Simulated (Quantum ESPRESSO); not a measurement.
# GaN: band edges against volume, part 2 of 3

How do the gap and the masses of GaN follow its volume? The cell was relaxed beforehand at this level; its volume lies 0.7 % under that of the starting entry.

Quantum ESPRESSO 7.5; DFT PBEsol, scalar-relativistic, plane waves, GBRV ultrasoft pseudopotentials.

So far, gap (eV): step 4 (band edges, V/V0 = 1) 1.73; step 6 (cell volume -2.0 %) 1.86; step 8 (cell volume +2.0 %) 1.61.

**10. Band edges, V/V0 = 0.96**

bands.in

```
&control
  verbosity = 'high'
   calculation = 'bands'
   prefix = 'x'
   outdir = './tmp'
   pseudo_dir = './pseudo'
/
&system
  nbnd = 20
   ibrav = 0
   nat = 2
   ntyp = 2
   ecutwfc = 45.0
   ecutrho = 270.0
   occupations = 'smearing'
   smearing = 'gaussian'
   degauss = 0.001
/
&electrons
  diago_full_acc = .true.
  diago_thr_init = 1.0d-9
   conv_thr = 1.0d-10
   mixing_beta = 0.7
   electron_maxstep = 100
/
ATOMIC_SPECIES
 Ga     69.7230  Ga.upf
 N      14.0070  N.upf
CELL_PARAMETERS angstrom
     0.000000000    2.217530731    2.217530731
     2.217530731    0.000000000    2.217530731
     2.217530731    2.217530731    0.000000000
ATOMIC_POSITIONS crystal
 Ga     0.000000000   0.000000000   0.000000000
 N      0.250000000   0.250000000   0.250000000
K_POINTS crystal
 106
   0.000000000  0.000000000  0.000000000 1
   0.000000000  0.002823448  0.002823448 1
   0.002823448  0.000000000  0.002823448 1
   0.002823448  0.002823448  0.000000000 1
   0.001996479  0.001996479  0.003992958 1
  -0.001996479  0.001996479  0.000000000 1
   0.001996479  0.003992958  0.001996479 1
  -0.001996479  0.000000000  0.001996479 1
      [... 98 more points cut here ...]
```

The run is started by

```
$ OMP_NUM_THREADS=1 mpirun -n 3 pw.x -nk 3 -in bands.in > bands.out
```

Output:

```text
[banner, memory and clock lines left out]
Program PWSCF v.7.5

     Atomic positions and unit cell read from directory:
     ./tmp/x.save/

     Message from routine setup:
     using ibrav=0 with symmetry is DISCOURAGED, use correct ibrav instead

     G-vector sticks info

     bravais-lattice index     =            0
     lattice parameter (alat)  =       5.9263  a.u.
     unit-cell volume          =     147.1755 (a.u.)^3
     number of atoms/cell      =            2
     number of atomic types    =            2
     number of electrons       =        24.00
[...]
29.5263  30.4903  30.5012  30.5012

          k =-0.0000 0.0040 0.0000 (   745 PWs)   bands (ev):

[...]
29.5263  30.4903  30.5012  30.5012

          k =-0.0000-0.0000 0.0040 (   745 PWs)   bands (ev):

[...]
29.5263  30.4903  30.5012  30.5012

     [... levels at further points cut ...]
          k = 0.0086-0.0086-0.0086 (   737 PWs)   bands (ev):

   -80.9793 -80.9793 -80.9793  -4.8477  -1.9612  -1.9612  -1.9610  -1.5819
    -1.5819  11.4861  11.5075  11.5075  13.5185  22.0119  22.0241  22.0241
    29.5339  30.4430  30.4430  30.4932

     XML data file, pseudopotentials, collected wavefunctions
```

The job ended after 5 s (3 MPI ranks of Intel Xeon at 2.80GHz (Skylake/Cascade Lake), shared host; peak memory 0.19 GiB).

Principal masses from central differences at 0.008 and 0.03 1/Å; none where several bands meet, where no mass tensor could be fitted or where the gap at the point is too small for a parabola; 0.04 and 0.08 1/Å away from Γ, extrapolated to zero step, since the plane-wave count jumps with k. Band extrema:

```tsv
band	point	k1	k2	k3	valleys in the zone	degeneracy	E - E_VBM (eV)	direct gap there (eV)	m1 (m_e)	m2 (m_e)	m3 (m_e)	DOS mass of one valley (m_e)	conductivity mass (m_e)	non-parabolicity (1/eV)
conduction	Γ	0	0	0	1	1	1.99	1.99	0.177	0.177	0.177	0.177	0.177	-
valence	Γ	0	0	0	1	3	0	1.99	-	-	-	-	-	-
```

The gap is 1.990 eV, +258 meV against the first member of the series.

**11. Cell, V/V0 = 1.04**

The cell differs from the one that the last finished run ended in (a 3.136 → 3.221 Å, b 3.136 → 3.221 Å, c 3.136 → 3.221 Å).

scf.in

```
&control
   calculation = 'scf'
   prefix = 'x'
   outdir = './tmp'
   pseudo_dir = './pseudo'
   tprnfor = .true.
   tstress = .true.
/
&system
   ibrav = 0
   nat = 2
   ntyp = 2
   ecutwfc = 45.0
   ecutrho = 270.0
   occupations = 'smearing'
   smearing = 'gaussian'
   degauss = 0.001
/
&electrons
   conv_thr = 1.0d-10
   mixing_beta = 0.7
   electron_maxstep = 100
/
ATOMIC_SPECIES
 Ga     69.7230  Ga.upf
 N      14.0070  N.upf
CELL_PARAMETERS angstrom
     0.000000000    2.277492817    2.277492817
     2.277492817    0.000000000    2.277492817
     2.277492817    2.277492817    0.000000000
ATOMIC_POSITIONS crystal
 Ga     0.000000000   0.000000000   0.000000000
 N      0.250000000   0.250000000   0.250000000
K_POINTS automatic
 8 8 8 0 0 0
```

The run is started by

```
$ OMP_NUM_THREADS=1 mpirun -n 3 pw.x -nk 3 -in scf.in > scf.out
```

Output:

```text
[banner, memory and clock lines left out]
Program PWSCF v.7.5

     Message from routine setup:
     using ibrav=0 with symmetry is DISCOURAGED, use correct ibrav instead

     G-vector sticks info

     bravais-lattice index     =            0
     lattice parameter (alat)  =       6.0865  a.u.
     unit-cell volume          =     159.4401 (a.u.)^3
     number of atoms/cell      =            2
     number of atomic types    =            2
[...]
Total force =     0.000000     Total SCF correction =     0.000000

     Computing stress (Cartesian axis) and pressure

          total   stress  (Ry/bohr**3)                   (kbar)     P=      -68.77
  -0.00046750   0.00000000   0.00000000          -68.77        0.00        0.00
   0.00000000  -0.00046750   0.00000000            0.00      -68.77        0.00
   0.00000000   0.00000000  -0.00046750            0.00        0.00      -68.77

     XML data file, charge density, pseudopotentials, collected wavefunctions
[key lines of the parts left out:]
!    total energy              =    -435.16779793 Ry
the Fermi energy is    10.5781 ev
convergence has been achieved in  10 iterations
```

Run time: 4.7 s. Hardware: 3 MPI ranks; peak memory 0.19 GiB.

The pressure is -6.88 GPa.

The run ends at a pressure of -6.88 GPa.

**12. Band edges, V/V0 = 1.04**

bands.in

```
&control
  verbosity = 'high'
   calculation = 'bands'
   prefix = 'x'
   outdir = './tmp'
   pseudo_dir = './pseudo'
/
&system
  nbnd = 20
   ibrav = 0
   nat = 2
   ntyp = 2
   ecutwfc = 45.0
   ecutrho = 270.0
   occupations = 'smearing'
   smearing = 'gaussian'
   degauss = 0.001
/
&electrons
  diago_full_acc = .true.
  diago_thr_init = 1.0d-9
   conv_thr = 1.0d-10
   mixing_beta = 0.7
   electron_maxstep = 100
/
ATOMIC_SPECIES
 Ga     69.7230  Ga.upf
 N      14.0070  N.upf
CELL_PARAMETERS angstrom
     0.000000000    2.277492817    2.277492817
     2.277492817    0.000000000    2.277492817
     2.277492817    2.277492817    0.000000000
ATOMIC_POSITIONS crystal
 Ga     0.000000000   0.000000000   0.000000000
 N      0.250000000   0.250000000   0.250000000
K_POINTS crystal
 106
   0.000000000  0.000000000  0.000000000 1
   0.000000000  0.002899794  0.002899794 1
   0.002899794  0.000000000  0.002899794 1
   0.002899794  0.002899794  0.000000000 1
   0.002050464  0.002050464  0.004100928 1
  -0.002050464  0.002050464  0.000000000 1
   0.002050464  0.004100928  0.002050464 1
  -0.002050464  0.000000000  0.002050464 1
      [... 98 more points cut here ...]
```

The run is started by

```
$ OMP_NUM_THREADS=1 mpirun -n 3 pw.x -nk 3 -in bands.in > bands.out
```

Output:

```text
[banner, memory and clock lines left out]
Program PWSCF v.7.5

     Atomic positions and unit cell read from directory:
     ./tmp/x.save/

     Message from routine setup:
     using ibrav=0 with symmetry is DISCOURAGED, use correct ibrav instead

     G-vector sticks info

     bravais-lattice index     =            0
     lattice parameter (alat)  =       6.0865  a.u.
     unit-cell volume          =     159.4401 (a.u.)^3
     number of atoms/cell      =            2
     number of atomic types    =            2
     number of electrons       =        24.00
[...]
27.1404  28.5660  28.5778  28.5778

          k =-0.0000 0.0041 0.0000 (   869 PWs)   bands (ev):

[...]
27.1404  28.5660  28.5778  28.5778

          k =-0.0000-0.0000 0.0041 (   869 PWs)   bands (ev):

[...]
27.1404  28.5660  28.5778  28.5778

     [... levels at further points cut ...]
          k = 0.0089-0.0089-0.0089 (   869 PWs)   bands (ev):

   -82.3310 -82.3310 -82.3310  -5.4741  -3.2020  -3.2020  -3.2016  -2.9065
    -2.9065  10.1549  10.1814  10.1814  11.6916  20.1881  20.2007  20.2007
    27.1533  28.5177  28.5177  28.5620

     XML data file, pseudopotentials, collected wavefunctions
```

The job ended after 5.3 s (3 MPI ranks; peak memory 0.19 GiB).

Principal masses from central differences at 0.008 and 0.03 1/Å; none where several bands meet, where no mass tensor could be fitted or where the gap at the point is too small for a parabola; 0.04 and 0.08 1/Å away from Γ, extrapolated to zero step, since the plane-wave count jumps with k. Band extrema:

```tsv
band	point	k1	k2	k3	valleys in the zone	degeneracy	E - E_VBM (eV)	direct gap there (eV)	m1 (m_e)	m2 (m_e)	m3 (m_e)	DOS mass of one valley (m_e)	conductivity mass (m_e)	non-parabolicity (1/eV)
conduction	Γ	0	0	0	1	1	1.484	1.484	0.137	0.137	0.137	0.137	0.137	-
valence	Γ	0	0	0	1	3	0	1.484	-	-	-	-	-	-
```

The gap is 1.484 eV, -248 meV against the first member of the series.

**13. Cell, V/V0 = 0.94**

The cell differs from the one that the last finished run ended in (a 3.221 → 3.114 Å, b 3.221 → 3.114 Å, c 3.221 → 3.114 Å).

scf.in, as its differences from that of step 11:

```diff
@@ -27,5 +27,5 @@
 CELL_PARAMETERS angstrom
-     0.000000000    2.277492817    2.277492817
-     2.277492817    0.000000000    2.277492817
-     2.277492817    2.277492817    0.000000000
+     0.000000000    2.202023016    2.202023016
+     2.202023016    0.000000000    2.202023016
+     2.202023016    2.202023016    0.000000000
 ATOMIC_POSITIONS crystal
```

The run is started by

```
$ OMP_NUM_THREADS=1 mpirun -n 3 pw.x -nk 3 -in scf.in > scf.out
```

Output:

```text
[banner, memory and clock lines left out]
Program PWSCF v.7.5

     Message from routine setup:
     using ibrav=0 with symmetry is DISCOURAGED, use correct ibrav instead

     G-vector sticks info

     bravais-lattice index     =            0
     lattice parameter (alat)  =       5.8849  a.u.
     unit-cell volume          =     144.1093 (a.u.)^3
     number of atoms/cell      =            2
     number of atomic types    =            2
[...]
Total force =     0.000000     Total SCF correction =     0.000000

     Computing stress (Cartesian axis) and pressure

          total   stress  (Ry/bohr**3)                   (kbar)     P=      134.67
   0.00091549   0.00000000  -0.00000000          134.67        0.00       -0.00
   0.00000000   0.00091549   0.00000000            0.00      134.67        0.00
  -0.00000000   0.00000000   0.00091549           -0.00        0.00      134.67

     XML data file, charge density, pseudopotentials, collected wavefunctions
[key lines of the parts left out:]
!    total energy              =    -435.16436762 Ry
the Fermi energy is    13.2102 ev
convergence has been achieved in  10 iterations
```

The job ended after 4.1 s (3 MPI ranks; peak memory 0.19 GiB).

The pressure is 13.47 GPa.

The run ends at a pressure of 13.47 GPa.

**14. Band edges, V/V0 = 0.94**

bands.in

```
&control
  verbosity = 'high'
   calculation = 'bands'
   prefix = 'x'
   outdir = './tmp'
   pseudo_dir = './pseudo'
/
&system
  nbnd = 20
   ibrav = 0
   nat = 2
   ntyp = 2
   ecutwfc = 45.0
   ecutrho = 270.0
   occupations = 'smearing'
   smearing = 'gaussian'
   degauss = 0.001
/
&electrons
  diago_full_acc = .true.
  diago_thr_init = 1.0d-9
   conv_thr = 1.0d-10
   mixing_beta = 0.7
   electron_maxstep = 100
/
ATOMIC_SPECIES
 Ga     69.7230  Ga.upf
 N      14.0070  N.upf
CELL_PARAMETERS angstrom
     0.000000000    2.202023016    2.202023016
     2.202023016    0.000000000    2.202023016
     2.202023016    2.202023016    0.000000000
ATOMIC_POSITIONS crystal
 Ga     0.000000000   0.000000000   0.000000000
 N      0.250000000   0.250000000   0.250000000
K_POINTS crystal
 106
   0.000000000  0.000000000  0.000000000 1
   0.000000000  0.002803703  0.002803703 1
   0.002803703  0.000000000  0.002803703 1
   0.002803703  0.002803703  0.000000000 1
   0.001982517  0.001982517  0.003965035 1
  -0.001982517  0.001982517  0.000000000 1
   0.001982517  0.003965035  0.001982517 1
  -0.001982517  0.000000000  0.001982517 1
      [... 98 more points cut here ...]
```

The run is started by

```
$ OMP_NUM_THREADS=1 mpirun -n 3 pw.x -nk 3 -in bands.in > bands.out
```

Output:

```text
[banner, memory and clock lines left out]
Program PWSCF v.7.5

     Atomic positions and unit cell read from directory:
     ./tmp/x.save/

     Message from routine setup:
     using ibrav=0 with symmetry is DISCOURAGED, use correct ibrav instead

     G-vector sticks info

     bravais-lattice index     =            0
     lattice parameter (alat)  =       5.8849  a.u.
     unit-cell volume          =     144.1093 (a.u.)^3
     number of atoms/cell      =            2
     number of atomic types    =            2
     number of electrons       =        24.00
[...]
30.1706  31.0174  31.0280  31.0280

          k =-0.0000 0.0040 0.0000 (   725 PWs)   bands (ev):

[...]
30.1706  31.0174  31.0280  31.0280

          k =-0.0000-0.0000 0.0040 (   725 PWs)   bands (ev):

[...]
30.1706  31.0174  31.0280  31.0280

     [... levels at further points cut ...]
          k = 0.0086-0.0086-0.0086 (   725 PWs)   bands (ev):

   -80.6117 -80.6117 -80.6117  -4.6754  -1.6259  -1.6259  -1.6257  -1.2215
    -1.2215  11.8553  11.8757  11.8757  14.0186  22.5120  22.5241  22.5241
    30.1755  30.9702  30.9702  31.0235

     XML data file, pseudopotentials, collected wavefunctions
```

Elapsed: 5.5 s, on 3 MPI ranks; peak memory 0.19 GiB; 16 s of CPU time.

Principal masses from central differences at 0.008 and 0.03 1/Å; none where several bands meet, where no mass tensor could be fitted or where the gap at the point is too small for a parabola; 0.04 and 0.08 1/Å away from Γ, extrapolated to zero step, since the plane-wave count jumps with k. Band extrema:

```tsv
band	point	k1	k2	k3	valleys in the zone	degeneracy	E - E_VBM (eV)	direct gap there (eV)	m1 (m_e)	m2 (m_e)	m3 (m_e)	DOS mass of one valley (m_e)	conductivity mass (m_e)	non-parabolicity (1/eV)
conduction	Γ	0	0	0	1	1	2.123	2.123	0.187	0.187	0.187	0.187	0.187	-
valence	Γ	0	0	0	1	3	0	2.123	-	-	-	-	-	-
```

The gap is 2.123 eV, +391 meV against the first member of the series.

**15. Cell, V/V0 = 1.06**

The cell differs from the one that the last finished run ended in (a 3.114 → 3.241 Å, b 3.114 → 3.241 Å, c 3.114 → 3.241 Å).

scf.in, as its differences from that of step 13:

```diff
@@ -27,5 +27,5 @@
 CELL_PARAMETERS angstrom
-     0.000000000    2.202023016    2.202023016
-     2.202023016    0.000000000    2.202023016
-     2.202023016    2.202023016    0.000000000
+     0.000000000    2.291999532    2.291999532
+     2.291999532    0.000000000    2.291999532
+     2.291999532    2.291999532    0.000000000
 ATOMIC_POSITIONS crystal
```

The run is started by

```
$ OMP_NUM_THREADS=1 mpirun -n 3 pw.x -nk 3 -in scf.in > scf.out
```

Output:

```text
[banner, memory and clock lines left out]
Program PWSCF v.7.5

     Message from routine setup:
     using ibrav=0 with symmetry is DISCOURAGED, use correct ibrav instead

     G-vector sticks info

     bravais-lattice index     =            0
     lattice parameter (alat)  =       6.1253  a.u.
     unit-cell volume          =     162.5063 (a.u.)^3
     number of atoms/cell      =            2
     number of atomic types    =            2
[...]
Total force =     0.000000     Total SCF correction =     0.000000

     Computing stress (Cartesian axis) and pressure

          total   stress  (Ry/bohr**3)                   (kbar)     P=      -97.91
  -0.00066556   0.00000000  -0.00000000          -97.91        0.00       -0.00
   0.00000000  -0.00066556  -0.00000000            0.00      -97.91       -0.00
  -0.00000000  -0.00000000  -0.00066556           -0.00       -0.00      -97.91

     XML data file, charge density, pseudopotentials, collected wavefunctions
[key lines of the parts left out:]
!    total energy              =    -435.16622580 Ry
the Fermi energy is    10.1058 ev
convergence has been achieved in  10 iterations
```

Elapsed: 6 s, on 3 MPI ranks; peak memory 0.19 GiB; 17 s of CPU time.

The pressure is -9.79 GPa.

The run ends at a pressure of -9.79 GPa.

**16. Band edges, V/V0 = 1.06**

bands.in

```
&control
  verbosity = 'high'
   calculation = 'bands'
   prefix = 'x'
   outdir = './tmp'
   pseudo_dir = './pseudo'
/
&system
  nbnd = 20
   ibrav = 0
   nat = 2
   ntyp = 2
   ecutwfc = 45.0
   ecutrho = 270.0
   occupations = 'smearing'
   smearing = 'gaussian'
   degauss = 0.001
/
&electrons
  diago_full_acc = .true.
  diago_thr_init = 1.0d-9
   conv_thr = 1.0d-10
   mixing_beta = 0.7
   electron_maxstep = 100
/
ATOMIC_SPECIES
 Ga     69.7230  Ga.upf
 N      14.0070  N.upf
CELL_PARAMETERS angstrom
     0.000000000    2.291999532    2.291999532
     2.291999532    0.000000000    2.291999532
     2.291999532    2.291999532    0.000000000
ATOMIC_POSITIONS crystal
 Ga     0.000000000   0.000000000   0.000000000
 N      0.250000000   0.250000000   0.250000000
K_POINTS crystal
 106
   0.000000000  0.000000000  0.000000000 1
   0.000000000  0.002918264  0.002918264 1
   0.002918264  0.000000000  0.002918264 1
   0.002918264  0.002918264  0.000000000 1
   0.002063525  0.002063525  0.004127049 1
  -0.002063525  0.002063525  0.000000000 1
   0.002063525  0.004127049  0.002063525 1
  -0.002063525  0.000000000  0.002063525 1
      [... 98 more points cut here ...]
```

The run is started by

```
$ OMP_NUM_THREADS=1 mpirun -n 3 pw.x -nk 3 -in bands.in > bands.out
```

Output:

```text
[banner, memory and clock lines left out]
Program PWSCF v.7.5

     Atomic positions and unit cell read from directory:
     ./tmp/x.save/

     Message from routine setup:
     using ibrav=0 with symmetry is DISCOURAGED, use correct ibrav instead

     G-vector sticks info

     bravais-lattice index     =            0
     lattice parameter (alat)  =       6.1253  a.u.
     unit-cell volume          =     162.5063 (a.u.)^3
     number of atoms/cell      =            2
     number of atomic types    =            2
     number of electrons       =        24.00
[...]
26.5892  28.1260  28.1379  28.1379

          k = 0.0000 0.0041-0.0000 (   869 PWs)   bands (ev):

[...]
26.5892  28.1260  28.1379  28.1379

          k = 0.0000 0.0000 0.0041 (   869 PWs)   bands (ev):

[...]
26.5892  28.1260  28.1379  28.1379

     [... levels at further points cut ...]
          k = 0.0089-0.0089-0.0089 (   869 PWs)   bands (ev):

   -82.6410 -82.6410 -82.6410  -5.6169  -3.4892  -3.4892  -3.4888  -3.2111
    -3.2111   9.8541   9.8824   9.8824  11.2741  19.7720  19.7846  19.7846
    26.6028  28.0774  28.0774  28.1210

     XML data file, pseudopotentials, collected wavefunctions
```

The job ended after 10 s (3 MPI ranks; peak memory 0.19 GiB).

Principal masses from central differences at 0.008 and 0.03 1/Å; none where several bands meet, where no mass tensor could be fitted or where the gap at the point is too small for a parabola; 0.04 and 0.08 1/Å away from Γ, extrapolated to zero step, since the plane-wave count jumps with k. Band extrema:

```tsv
band	point	k1	k2	k3	valleys in the zone	degeneracy	E - E_VBM (eV)	direct gap there (eV)	m1 (m_e)	m2 (m_e)	m3 (m_e)	DOS mass of one valley (m_e)	conductivity mass (m_e)	non-parabolicity (1/eV)
conduction	Γ	0	0	0	1	1	1.364	1.364	0.127	0.127	0.127	0.127	0.127	-
valence	Γ	0	0	0	1	3	0	1.364	-	-	-	-	-	-
```

The gap is 1.364 eV, -368 meV against the first member of the series.

**17. Cell, V/V0 = 0.91**

The cell differs from the one that the last finished run ended in (a 3.241 → 3.081 Å, b 3.241 → 3.081 Å, c 3.241 → 3.081 Å).

scf.in, as its differences from that of step 15:

```diff
@@ -27,5 +27,5 @@
 CELL_PARAMETERS angstrom
-     0.000000000    2.291999532    2.291999532
-     2.291999532    0.000000000    2.291999532
-     2.291999532    2.291999532    0.000000000
+     0.000000000    2.178343514    2.178343514
+     2.178343514    0.000000000    2.178343514
+     2.178343514    2.178343514    0.000000000
 ATOMIC_POSITIONS crystal
```

The run is started by

```
$ OMP_NUM_THREADS=1 mpirun -n 3 pw.x -nk 3 -in scf.in > scf.out
```

Output:

```text
[banner, memory and clock lines left out]
Program PWSCF v.7.5

     Message from routine setup:
     using ibrav=0 with symmetry is DISCOURAGED, use correct ibrav instead

     G-vector sticks info

     bravais-lattice index     =            0
     lattice parameter (alat)  =       5.8216  a.u.
     unit-cell volume          =     139.5101 (a.u.)^3
     number of atoms/cell      =            2
     number of atomic types    =            2
[...]
Total force =     0.000000     Total SCF correction =     0.000000

     Computing stress (Cartesian axis) and pressure

          total   stress  (Ry/bohr**3)                   (kbar)     P=      220.62
   0.00149975   0.00000000  -0.00000000          220.62        0.00       -0.00
  -0.00000000   0.00149975  -0.00000000           -0.00      220.62       -0.00
  -0.00000000  -0.00000000   0.00149975           -0.00       -0.00      220.62

     XML data file, charge density, pseudopotentials, collected wavefunctions
[key lines of the parts left out:]
!    total energy              =    -435.15854330 Ry
the Fermi energy is    14.1009 ev
convergence has been achieved in  11 iterations
```

It took 5.4 s on 3 MPI ranks; peak memory 0.19 GiB.

The pressure is 22.06 GPa.

The run ends at a pressure of 22.06 GPa.

(Continued in part 3 of 3.)

[Launcher and loader lines and one remark on files are left out of these logs.]

[Logs are printed without paths, hosts, clocks, repeated set-up lines and the standing remarks that a program may print on its own settings, such as how far it seeks lower states.]

[Hosts, paths, dates, database ids (printed as entryN), source tags and the programs' standing remarks are cut or masked in the printed files.]
